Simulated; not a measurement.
**Gaps and forces of glassy CaAl2Si6O16 (175 atoms) up the ladder of functionals**

What does exact exchange change in glassy CaAl2Si6O16 (175 atoms)?

Program: an electronic-structure code. Level of theory: Kohn-Sham DFT, PBE, PAW (set soft_2), plane waves. Results are calculated unless marked as measured.

**What experiment says.** A Ca0.125Al0.25Si0.75O2 glass plate was measured by high-energy x-ray diffraction at 20 K and the Ca-O distance was fitted in the PDF (“Polyhedral units and network connectivity in calcium aluminosilicate glasses from high-energy x-ray diffraction”, 2000, arxiv:cond-mat/0007490): nearest Ca–O distance 2.32 Å; number of O about Ca 5.3.

## Step 1: The starting structure

The cell holds 175 atoms: 14 Al, 7 Ca, 112 O and 42 Si. Cell: a = 13.220 Å, b = 13.220 Å, c = 13.220 Å, α = 90.0°, β = 90.0°, γ = 90.0°. 175 atoms (14 Al, 7 Ca, 112 O, 42 Si) placed at random at 2.61 g/cm³, melted at 4500 K for 20 ps at fixed volume with the Morse and Coulomb pair potential with partial charges (Pedone, Malavasi, Menziani, Cormack and Segre, J. Phys. Chem. B 110, 11780 (2006)). Quenched from 4500 K to 300 K at 20 K/ps and fixed volume, held 5 ps.

Before any run, some limits are plain. The quench rate of 20 K/ps is orders of magnitude faster than experiment, which tends to freeze in extra defects. The network of bonds at the start is that of the classical potential that made the cell, and needn't be the one that DFT or experiment would give. Sampling is at Γ alone, for a cell whose shortest periodic width is 13 Å.

## Step 2: Plane-wave single point

The first run fixes the reference, at a cutoff of 420 eV.

Input file input.yaml:

```yaml
crystal:
  lattice:
    - [13.2196, 0.0, 0.0]
    - [0.0, 13.2196, 0.0]
    - [0.0, 0.0, 13.2196]
  atoms:
    - { symbol: Al, position: [0.14662, 0.13022, 0.79472] }
    - { symbol: Al, position: [0.99601, 0.28764, 0.14302] }
    - { symbol: Al, position: [0.83762, 0.1381, 0.10601] }
    - { symbol: Al, position: [0.5844, 0.58561, 0.66179] }
    - { symbol: Al, position: [0.85477, 0.77458, 0.06842] }
    - { symbol: Al, position: [0.28433, 0.19374, 0.9925] }
    - { symbol: Al, position: [0.36178, 0.0506, 0.83486] }
    - { symbol: Al, position: [0.11133, 0.37146, 0.01721] }
    - { symbol: Al, position: [0.28144, 0.84979, 0.48669] }
    - { symbol: Al, position: [0.84497, 0.95436, 0.93122] }
    - { symbol: Al, position: [0.96603, 0.47578, 0.40379] }
    - { symbol: Al, position: [0.05898, 0.69442, 0.13721] }
    - { symbol: Al, position: [0.1717, 0.14513, 0.36601] }
    - { symbol: Al, position: [0.91461, 0.4039, 0.63767] }
    - { symbol: Ca, position: [0.27249, 0.84562, 0.93968] }
    - { symbol: Ca, position: [0.78388, 0.78268, 0.55093] }
    - { symbol: Ca, position: [0.38424, 0.57833, 0.46294] }
    - { symbol: Ca, position: [0.81707, 0.73515, 0.2989] }
    - { symbol: Ca, position: [0.1393, 0.02189, 0.56934] }
    - { symbol: Ca, position: [0.48522, 0.59336, 0.00122] }
    - { symbol: Ca, position: [0.31061, 0.41556, 0.88996] }
    - { symbol: O, position: [0.40606, 0.18827, 0.552] }
    - { symbol: O, position: [0.93162, 0.50961, 0.96277] }
    - { symbol: O, position: [0.32211, 0.93783, 0.79239] }
    - { symbol: O, position: [0.54905, 0.21654, 0.21059] }
    - { symbol: O, position: [0.7128, 0.62592, 0.64495] }
    - { symbol: O, position: [0.87462, 0.2646, 0.16967] }
    - { symbol: O, position: [0.69723, 0.35477, 0.82908] }
    - { symbol: O, position: [0.68968, 0.70581, 0.42119] }
    - { symbol: O, position: [0.02935, 0.62849, 0.8224] }
    - { symbol: O, position: [0.56352, 0.08303, 0.59326] }
    - { symbol: O, position: [0.82651, 0.63872, 0.04571] }
    [... 137 atom lines left out ...]
    - { symbol: Si, position: [0.04704, 0.93063, 0.80956] }
    - { symbol: Si, position: [0.47926, 0.28412, 0.28242] }
    - { symbol: Si, position: [0.01523, 0.70472, 0.7307] }
    - { symbol: Si, position: [0.38649, 0.66472, 0.78145] }
    - { symbol: Si, position: [0.8326, 0.51525, 0.03687] }
    - { symbol: Si, position: [0.38487, 0.12779, 0.44023] }
kpoints:
  mp_grid: { grid: [1, 1, 1] }
hamiltonian:
  xc: pbe
scf:
  occupations: { method: fermi_dirac, width: 0.05 }
output:
  forces: true
  stress: true
  populations: true
  dos:
    method: { smearing: { sigma: 0.08 } }
    de: 0.1
    projected: { site_lists: { Al: [Al], Ca: [Ca], O: [O], Si: [Si] } }
  eigenvalues: true
  write_density: true
  write_potential: true
  volumetric_format: npy
```

Launch:

```console
$ dft run input.yaml --threads 6 --pin off --max-ram 102400MiB --backend cuda --events-out ev --progress --plain --runs-dir out
```

Numbers of over 12 decimals in the logs are rounded to 6 here.

What it wrote:

```text
Engine: dft, x86_64-unknown-linux-gnu
Pseudopotentials: kind: paw
Pseudopotential: Al, paw, valence charge 3, recommended cutoff 420 eV (normal), Al.paw
Pseudopotential: Ca, paw, valence charge 10, recommended cutoff 420 eV (normal), Ca.paw
Pseudopotential: O, paw, valence charge 6, recommended cutoff 420 eV (normal), O.paw
Pseudopotential: Si, paw, valence charge 4, recommended cutoff 420 eV (normal), Si.paw
[... 5 lines on functional and potentials left out ...]
device memory: the entry about to start is reckoned to put 6.4 GiB on a device that reports 78.6 GiB free
GPU FFT provider: cuFFT
GPU libraries: cuBLAS 13.8.2, cuFFT 12.4.0, cuSOLVER 12.3.4
Crystal: 175 atoms, lattice volume = 2310.229 Å³
Basis set: ecut = 420 eV, 45025 PW (Γ), exchange–correlation on 180×180×180 points (8 copies of the dense FFT grid, shifted against one another)
Bands: 651, of which v1, the nominal top of the filled ones, is band 476 counted from 1 (475 counted from 0)
Symmetry: 1 space group operations
Space group: P1 (ITA 1), of the structure as read, at distance tolerance 1.3e-4 Å
k-points: 1
[... 9 lines on functional and potentials left out ...]
Initial density: superposition of atomic densities (neutral atoms: chi_scale 0, normalization atom), corrected by the library's trained network
Initial wavefunctions: pseudopotential atomic-orbital guess
GPU buffer pool allocated for 729000 grid points (all kernels)
GPU transforms: local potential and band sums: pruned to the plane-wave sphere, on 90×90×90
Functional: x = pbe(κ = 0.804, μ = 0.219515), c = pbe(β = 0.066725)
SCF iter   1: F=—  HF=-110694.026189 eV  |F-HF|=—  |Δ(HF+E_count)|=         —  Δρ=2.15e-3  dr2=1.39e-1  ethr=1.77e-3  ⟨swp⟩=7.0  Hψ=3379  notcnv=0  defer=146
preconditioner: auto → Resta (q_TF=auto, 2.354 Å⁻¹)  ε∞=3.2  [insulator: Δε(μ)=3.333 eV  Ē_g=15.917 eV  σ=0.050 eV  W_gap=1.00  n_scr=484 (ndim 8)  ℏωp=23.7 eV  f_vac=0.135  D(μ)=0.00/eV (n_scr^D=0)  ε∞_Penn≈3.2]
SCF iter   2: F=—  HF=-110694.033103 eV  |F-HF|=—  |Δ(HF+E_count)|=   6.91e-3  Δρ=1.11e-3  dr2=3.65e-2  ethr=1.46e-5  ⟨swp⟩=2.0  Hψ=1218  notcnv=0  defer=153
SCF iter   3: F=—  HF=-110694.038042 eV  |F-HF|=—  |Δ(HF+E_count)|=   4.94e-3  Δρ=5.04e-4  dr2=9.43e-3  ethr=3.84e-6  ⟨swp⟩=2.0  Hψ=827  notcnv=0  defer=153
SCF iter   4: F=—  HF=-110694.037935 eV  |F-HF|=—  |Δ(HF+E_count)|=   1.07e-4  Δρ=1.62e-4  dr2=7.51e-4  ethr=9.91e-7  ⟨swp⟩=2.0  Hψ=835  notcnv=0  defer=153
SCF iter   5: F=—  HF=-110694.036158 eV  |F-HF|=—  |Δ(HF+E_count)|=   1.78e-3  Δρ=1.01e-4  dr2=2.03e-4  ethr=7.89e-8  ⟨swp⟩=2.0  Hψ=835  notcnv=0  defer=153
SCF iter   6: F=—  HF=-110694.036156 eV  |F-HF|=—  |Δ(HF+E_count)|=   1.42e-6  Δρ=2.98e-5  dr2=1.95e-5  ethr=2.13e-8  ⟨swp⟩=2.0  Hψ=942  notcnv=0  defer=153
SCF iter   7: F=—  HF=-110694.038251 eV  |F-HF|=—  |Δ(HF+E_count)|=   2.09e-3  Δρ=1.26e-5  dr2=3.31e-6  ethr=2.04e-9  ⟨swp⟩=2.0  Hψ=1124  notcnv=0  defer=168
SCF iter   8: F=—  HF=-110694.038253 eV  |F-HF|=—  |Δ(HF+E_count)|=   2.09e-6  Δρ=6.36e-6  dr2=8.41e-7  ethr=3.48e-10  ⟨swp⟩=2.0  Hψ=885  notcnv=0  defer=168
SCF iter   9: F=-110694.038253 eV  HF=-110694.038253 eV  |F-HF|=1.80e-8  |Δ(HF+E_count)|=   1.98e-7  Δρ=1.84e-6  dr2=7.57e-8  ethr=1.05e-11  ⟨swp⟩=21.0  Hψ=6058  notcnv=0
SCF 1 converged in 9 iterations: F = -110694.038253 eV  dr2 = 7.57e-8
  greatest PAW one-centre occupation: 0.995 electrons in one spin orbital (limit 2), on the Ca atom at site 19 (counted from 0), in its partial waves of l = 0
SCF converged after 9 iterations
Free energy (F): -110694.038253 eV
Harris-Foulkes:  -110694.038253 eV  (|F-HF|=1.80e-8)
Internal energy: -110694.038253 eV  (E = F + TS)
E sigma→0 (E₀):  -110694.038253 eV
Fermi energy:    5.955400 eV
--- Per-component energies (eV) ---
  E_band       = -4485.179338
  E_kinetic    = 24234.039105
  E_local      = -62755.805450  (includes V_loc(G=0)·N_el)
  E_nonlocal   = 6992.368049
  E_hartree    = 23024.302873
  E_xc         = -12208.199310
  E_vxc        = -14257.018923  (∫ρ·V_xc dr)
  E_paw        = -51915.832399  (= ΣΔE_a)
  E_vpaw       = -4747.659107  (= ΣTr[D̂ρ^β])
  E_aug_tail   = 0.287278  (compensation charges beyond the density's cutoff)
  E_ewald      = -38065.198399
  E_smearing   = -0.000000  (= −TS)
  E_closure    = -0.000000  (closes the sum)
  Σ components = -110694.038253   (vs F -110694.038253, Δ=0.00e0)
--- Forces (eV/Å), atoms counted from 1 ---
  atom   1  Al    -0.54741225     1.38550739    -0.90631417
  atom   2  Al     1.53152208     0.54242455     1.07970897
  atom   3  Al    -1.77575711     0.95981668     1.68948532
  atom   4  Al     0.55762337    -1.12710436    -0.82426274
  atom   5  Al    -0.96272174    -2.03006063    -0.86483186
  atom   6  Al    -1.13840452    -0.26489572    -0.39001758
  atom   7  Al     1.09947147     1.53081157     0.93978798
  atom   8  Al    -0.59783310     1.13884849    -0.68350579
  atom   9  Al     0.85632921    -0.74108534    -1.79952937
  atom  10  Al    -0.36529483    -1.51025937    -0.50196438
  atom  11  Al     0.12140850    -0.88062913    -0.31199719
  atom  12  Al    -1.61139691    -1.23786852    -0.43507610
  atom  13  Al     0.74585489     1.59373238     1.27518928
  atom  14  Al    -2.24376988     1.92766649     0.15665010
[...]
atom 174  Si     2.37809929     4.15253032     0.22646672
  atom 175  Si     1.43217005     2.54922799     1.67449752
  max |Σ_I F_I| component: 7.37e-5 eV/Å
--- Stress (GPa, compression-positive) ---
        5.795570       1.339031       0.040288
        1.339032       5.135060       1.750290
        0.040290       1.750282       6.596223
  P = ⅓ Tr σ = 5.8423 GPa (58.423 kbar)
--- Band table (eV) ---
  k-point 0: bands = ["-36.4263", "-36.3572", "-35.7232", "-35.4665", [... 635 levels ...], "13.7975", "13.8021", "13.8154", "13.8290", "13.8630", "13.9122", "13.9279", "13.9467", "13.9895", "14.0051", "14.0269", "14.0417"]
--- Löwdin populations: 175 sites ---
  site symbol       q [e]
     0     Al      1.6226
     1     Al      1.5806
     2     Al      1.5939
[...]
174     Si      2.2240
  spilling = 0.012671 (of n_electrons = 952.000000)
```

Wall time 6 s (1 × NVIDIA H100 80GB HBM3 with 6 threads of AMD EPYC 7R13 (Zen 3), shared host); peak memory 1.4 GiB; 8.3 s of CPU time.

That memory is the host's; the program planned up to 6.4 GiB on the GPU.

The run gave:

| Quantity | Value |
| --- | --- |
| free energy | -110694.0383 eV |
| free energy per atom | -632.5374 eV/atom |
| SCF cycles | 9 |
| pressure | 5.842 GPa |
| r.m.s. force component | 1.301 eV/Å |
| longest force | 6.094 eV/Å |
| Fermi energy | 5.955 eV |
| gap (highest filled to lowest empty level) | 3.196 eV |
| spilling of the projection | 0.01267 |

The r.m.s. force component of 1.3 eV/Å and the pressure of 5.8 GPa set the scale for the differences below.

## Step 3: Functional HSE06

HSE06 mixes in a quarter of exact exchange at short range, which counters self-interaction, at a higher cost.

This step: Kohn-Sham DFT, HSE06, PAW (set soft_2), plane waves.

Edit input.yaml of step 2 so:

```diff
@@ -10,3 +10,3 @@
 hamiltonian:
-  xc: pbe
+  xc: hse06
 scf:
@@ -22,4 +22 @@
   eigenvalues: true
-  write_density: true
-  write_potential: true
-  volumetric_format: npy
```

What it wrote:

```text
Warning: output.stress: scf.convergence.dr2_threshold = 1e-7 eV (the SCF's general default) is looser than the 1.6e-9 eV advised for a printed stress (1e-10 eV for each atom of the cell: 175, of which 16 are counted). What an SCF threshold leaves in a stress goes as its square root, and in the free energy as the threshold itself, and one threshold admits the most on a small cell: [...]
Warning: output.stress: scf.exx.energy_threshold = 1e-6 eV is looser than the 1.6e-7 eV advised for a stress under a hybrid functional (1e-8 eV for each atom of the cell: 175, of which 16 are counted). Every SCF of the exchange loop can meet its threshold on dr2 while the loop round them stops early: [...]
[...]
GPU FFT provider: cuFFT
GPU libraries: cuBLAS 13.8.2, cuFFT 12.4.0, cuSOLVER 12.3.4
Crystal: 175 atoms, lattice volume = 2310.229 Å³
Basis set: ecut = 420 eV, 45025 PW (Γ), exchange–correlation on 180×180×180 points (8 copies of the dense FFT grid, shifted against one another)
Bands: 651, of which v1, the nominal top of the filled ones, is band 476 counted from 1 (475 counted from 0)
Symmetry: 1 space group operations
[...]
k-points: 1
[...]
GPU buffer pool allocated for 729000 grid points (all kernels)
[...]
SCF iter   1: F=—  HF=-110693.918031 eV  |F-HF|=—  |Δ(HF+E_count)|=         —  Δρ=2.19e-3  dr2=1.43e-1  ethr=1.77e-3  ⟨swp⟩=14.0  Hψ=4886  notcnv=0  reapply=1
[...]
iter 5 solved again at ethr=8.89e-9 eV; its pass at ethr=1.10e-7 eV (dr2=8.46e-5 eV) is discarded
SCF iter   5: F=-110693.979224 eV  HF=-110693.979169 eV  |F-HF|=5.49e-5  |Δ(HF+E_count)|=   6.20e-4  Δρ=8.07e-5  dr2=8.62e-5  ethr=8.89e-9  ⟨swp⟩=3.0  Hψ=2491  notcnv=0
SCF 1 stopped early in 5 iterations: F = -110693.979224 eV  dr2 = 8.62e-5
[...]
GPU FFT provider: cuFFT
GPU libraries: cuBLAS 13.8.2, cuFFT 12.4.0, cuSOLVER 12.3.4
[...]
GPU buffer pool allocated for 729000 grid points (all kernels)
[...]
Exchange kernel: α = 0.2500, screened, ω = 0.2079 Å⁻¹, Wigner–Seitz truncation, v(0) = 1005.4997 eV·Å³, q-mesh 1×1×1, nearest image of the exchange supercell L = 13.22 Å, pair-density grid 64×64×64, without the augmentation charges, whose exchange is taken in its separable form (sized by the pseudopotential files, [...]
Frozen-core exchange: fock
SCF iter   1: F=—  HF=-110717.370010 eV  |F-HF|=—  |Δ(HF+E_count)|=         —  Δρ=6.87e-3  dr2=1.01e0  ethr=9.06e-8  ⟨swp⟩=15.0  Hψ=5156  notcnv=0  reapply=1
[...]
SCF iter   6: F=—  HF=-110717.306023 eV  |F-HF|=—  |Δ(HF+E_count)|=   5.92e-4  Δρ=1.45e-4  dr2=5.24e-4  ethr=9.06e-8  ⟨swp⟩=5.0  Hψ=1628  notcnv=0
SCF iter   7: F=-110717.305888 eV  HF=-110717.305892 eV  |F-HF|=3.33e-6  |Δ(HF+E_count)|=   1.32e-4  Δρ=2.62e-5  dr2=1.22e-5  ethr=4.63e-8  ⟨swp⟩=4.0  Hψ=1257  notcnv=0
SCF 2 stopped early in 7 iterations: F = -110717.305888 eV  dr2 = 1.22e-5
  Residual-converged pass: ⟨swp⟩=4.0  Hψ=1949  notcnv=0  max |occ|·‖R‖ = 5.7e-6 eV (tolerance 6.7e-6 eV)  dr2=1.20e-5  dr2_onsite=8.03e-7  max |Δocc| = 0.0e0
[...]
hybrid outer 1: dexx = +3.433e-1 eV, tail = 2.97e-4 eV
GPU FFT provider: cuFFT
GPU libraries: cuBLAS 13.8.2, cuFFT 12.4.0, cuSOLVER 12.3.4
GPU buffer pool allocated for 729000 grid points (all kernels)
[...]
Frozen-core exchange: fock
SCF iter   1: F=—  HF=-110717.302394 eV  |F-HF|=—  |Δ(HF+E_count)|=         —  Δρ=2.37e-5  dr2=7.28e-6  ethr=1.56e-7  ⟨swp⟩=19.0  Hψ=2913  notcnv=0  reapply=1
[...]
SCF iter   4: F=-110717.302397 eV  HF=-110717.302397 eV  |F-HF|=2.04e-10  |Δ(HF+E_count)|=   1.30e-9  Δρ=1.05e-6  dr2=1.06e-8  ethr=3.54e-11  ⟨swp⟩=6.0  Hψ=1652  notcnv=0  defer=23
SCF 3 converged in 4 iterations: F = -110717.302397 eV  dr2 = 1.06e-8
[...]
hybrid outer 2: dexx = +2.864e-6 eV, tail = 6.06e-8 eV, Δε = 2.64e-3 eV (about 3.94e-5 eV left of the loop's levels), ΔF = 4.86e-3 eV/Å (tail 3.14e-4)
hybrid SCF converged: 2 outer / 11 inner (+5 warm-up), last move |dexx| = 2.86e-6 eV, tail = 6.06e-8 eV
Stability not checked: this state was not tested for a lower state beside it, because the functional holds exact exchange (a hybrid, or Hartree-Fock), whose exchange loop this test does not read (fock_operator; see scf.lower_state_search)
Free energy (F): -110717.302397 eV
Frozen-core exchange: fock
[...]
Internal energy: -110717.302397 eV  (E = F + TS)
E sigma→0 (E₀):  -110717.302397 eV
Fermi energy:    5.567672 eV
[...]
Σ components = -110717.302397   (vs F -110717.302397, Δ=1.46e-11)
--- Forces (eV/Å), atoms counted from 1 ---
  atom   1  Al    -0.60856403     1.46938711    -0.88086129
  atom   2  Al     1.62781426     0.40174863     0.95163175
  atom   3  Al    -1.81021900     0.92637449     1.69647543
  atom   4  Al     0.49086662    -1.20276303    -0.88263683
[...]
atom 175  Si     1.38962128     2.58731341     1.57761070
  max |Σ_I F_I| component: 1.27e-4 eV/Å
--- Stress (GPa, compression-positive) ---
        0.834937       1.415432       0.208653
        1.415432       0.340312       2.001295
        0.208656       2.001288       2.062464
  P = ⅓ Tr σ = 1.0792 GPa (10.792 kbar)
--- Band table (eV) ---
[...]
--- Löwdin populations: 175 sites ---
  site symbol       q [e]
     0     Al      1.5680
     1     Al      1.5294
     2     Al      1.5398
[...]
174     Si      2.1637
  spilling = 0.012632 (of n_electrons = 952.000000)
```

The job ended after 2 min (1 × NVIDIA H100 80GB HBM3 with 6 threads; peak memory 8.5 GiB).

That memory is the host's; the program planned up to 8.2 GiB on the GPU.

The program notes that the exchange threshold is loose for the stress and the SCF threshold is loose for the stress.

Forces differ from the reference by 161 meV/Å r.m.s., 12 % of their size; the pressure by -4.8 GPa and the gap by +1.6 eV. It took 2 min and 16 cycles; the reference's time can't be set against it, since the two runs asked for unlike analyses.

The run gave:

```yaml
free_energy: -110717.3024 eV
free_energy_per_atom: -632.6703 eV/atom
scf_cycles: 16
pressure: 1.079 GPa
r_m_s_force_component: 1.27 eV/Å
longest_force: 6.321 eV/Å
fermi_energy: 5.568 eV
spacing_of_highest_filled_and_lowest_empty_level: 4.818 eV
spilling_of_the_projection: 0.01263
```

Length of the force by element and coordination:

```
element  coordination  atoms  mean length of the force (eV/Å)  spread  least  most
     Al           all     14                             1.97    0.53  0.980  3.00
     Ca           all      7                             1.16   0.339  0.459  1.53
     Ca             5      2                             1.23   0.208   1.03  1.44
     Ca             6      3                            0.962   0.386  0.459  1.40
     Ca             7      2                             1.38   0.152   1.23  1.53
      O           all    112                             1.65   0.927  0.117  5.23
      O             2     70                             1.48   0.717  0.288  3.36
      O             3     42                             1.94    1.14  0.117  5.23
     Si           all     42                             2.73    1.24  0.476  6.32
```

Löwdin charges by element and coordination (they lack the spilled electrons, 0.069 e an atom on average):

```
element  coordination  atoms  mean charge (e)  spread  least    most
     Al           all     14             1.42  0.0313   1.33    1.47
     Ca           all      7             1.82  0.0122    1.8    1.83
     Ca             5      2             1.82  0.0154   1.80    1.83
     Ca             6      3             1.81  0.0083    1.8    1.82
     Ca             7      2             1.83  0.0038   1.82    1.83
      O           all    112           -0.867  0.0612  -1.08  -0.769
      O             2     70           -0.847  0.0464  -1.03  -0.786
      O             3     42           -0.900  0.0679  -1.08  -0.769
     Si           all     42             1.82  0.0353   1.75    1.89
```

Density of states as counts of states in windows of 1 eV (from the Fermi level), total and the larger projections:

```
from (eV)  to (eV)  total    O p  Si p
      -10       -9   47.2   36.7   6.8
       -9       -8   66.1   53.3   6.9
       -8       -7   81.7   70.3   4.9
       -7       -6   99.6   90.0   3.6
       -6       -5  117.1  109.5   2.7
       -5       -4  104.1   99.2   1.4
       -4       -3   43.8   42.0   0.5
       -3       -2   13.6   13.0   0.2
       -2        2    0.0    0.0   0.0
        2        3    2.0    0.1   0.1
        3        4   15.3    0.8   2.3
        4        5   42.7    2.0   4.8
```

The curve was stored every 0.100 eV, coarse against its broadening of 0.08 eV, so these counts are rough.

Between -26 and -10 eV lie 365 more states.

The levels nearest the highest filled one (over half full), pooled over k-points and spins:

```
level less the highest filled one (eV)  occupation
                                -0.533           2
                                -0.361           2
                                -0.296           2
                                -0.173           2
                               -0.0721           2
                                     0           2
                                  4.82           0
                                  5.62           0
                                  5.83           0
                                  5.90           0
                                  6.03           0
                                  6.10           0
```

[end of part 1 of 3]

[Logs are printed without paths, hosts, clocks, repeated set-up lines and the standing remarks that a program may print on its own settings, such as how far it seeks lower states.]

[Hosts, paths, dates, database ids (printed as entryN), source tags and the programs' standing remarks are cut or masked in the printed files.]
